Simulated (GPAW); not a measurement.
AlHO2 (delta-AlOOH, Pmn2_1) has these O sites:
A. atom 3: 1 H at 1.05 Å, 2 Al at 1.96 Å and 1 Al at 2.03 Å (distorted tetrahedral, site symmetry m), then 2 H at 2.40 Å and 2 O at 2.55 Å
B. atom 5: 1 H at 1.50 Å, 2 Al at 1.86 Å and 1 Al at 1.88 Å (distorted tetrahedral, site symmetry m), then 2 H at 2.45 Å and 2 O at 2.55 Å

Their O K edges were computed (GPAW, LDA, full core hole (charged cell), 32-atom cell with 6.3 Å between holes, 3×3×3 k points, dipole transitions, Gaussian full width 0.9 eV up to 4 eV, rising linearly to 3.5 eV at 25 eV) and are given in random order.

On one photon-energy scale, from the lowest onset; each scaled to a mean of 1 over its first 20 eV.

```
E (eV)  spectrum 1  spectrum 2
  -2.0        0.00        0.00
  -1.5        0.00        0.00
  -1.0        0.00        0.00
  -0.5        0.00        0.00
   0.0        0.00        0.00
   0.5        0.00        0.03
   1.0        0.01        0.09
   1.5        0.07        0.10
   2.0        0.18        0.36
   2.5        0.26        1.42
   3.0        0.86        2.48
   3.5        2.57        3.31
   4.0        4.14        2.99
   4.5        4.06        2.82
   5.0        2.75        2.72
   5.5        2.47        2.41
   6.0        2.11        2.23
   6.5        1.87        2.13
   7.0        1.97        2.00
   7.5        2.11        1.78
   8.0        1.98        1.46
   8.5        1.56        1.15
   9.0        1.15        0.88
   9.5        0.88        0.69
  10.0        0.69        0.55
  10.5        0.56        0.43
  11.0        0.46        0.32
  11.5        0.37        0.24
  12.0        0.28        0.21
  12.5        0.22        0.22
  13.0        0.20        0.27
  13.5        0.22        0.31
  14.0        0.27        0.35
  14.5        0.31        0.37
  15.0        0.34        0.39
  15.5        0.35        0.42
  16.0        0.37        0.44
  16.5        0.38        0.47
  17.0        0.39        0.50
  17.5        0.41        0.53
  18.0        0.43        0.56
  18.5        0.45        0.60
  19.0        0.47        0.63
  19.5        0.49        0.67
  20.0        0.51        0.71
  20.5        0.53        0.76
  21.0        0.55        0.79
  21.5        0.57        0.81
  22.0        0.58        0.80
  22.5        0.59        0.77
  23.0        0.59        0.71
  23.5        0.57        0.64
  24.0        0.54        0.58
  24.5        0.51        0.52
  25.0        0.47        0.49
  25.5        0.45        0.47
  26.0        0.44        0.46
  26.5        0.45        0.46
  27.0        0.46        0.47
  27.5        0.48        0.48
  28.0        0.50        0.49
```

Question: Which spectrum belongs to which site?

Spectrum 1 is A (onset at +0.88 eV, maxima 3.4 eV (4.45), 6.7 eV (2.11) and 21.8 eV (0.59) above its own zero). Spectrum 2 is B (onset at +0.00 eV, maxima 3.6 eV (3.33) and 21.6 eV (0.81) above its own zero).

Wall times of the underlying runs (GPAW, LDA, AlHO2, cutoff 500 eV), all on 4 MPI ranks of Arm Neoverse V2, shared host:

| run | atoms | k-mesh | spectrum's k-mesh | empty bands | core hole | runs | wall time |
| --- | --- | --- | --- | --- | --- | --- | --- |
| SCF | 8 | 9×6×5 | – | – | – | 1 | 12 s |
| core-level spectrum | 32 | 3×3×3 | 3×3×3 | 137 | FCH | 2 | 3.7 min each |

[Banner, clock and machine lines of the logs are left out without a mark of their own.]

[Logs are printed without paths, hosts, clocks, repeated set-up lines and the standing remarks that a program may print on its own settings, such as how far it seeks lower states.]

[Hosts, paths, dates, database ids (printed as entryN), source tags and the programs' standing remarks are cut or masked in the printed files.]

[Lists of maxima count a maximum above −3 eV only where it reaches 4 % of the highest in the window and stands out from its surroundings by 2 % of it (1.5 % where it reaches 55 %); shoulders and weaker maxima are passed over, and of the rest the first, up to two pre-edge ones and the few strongest are named.]
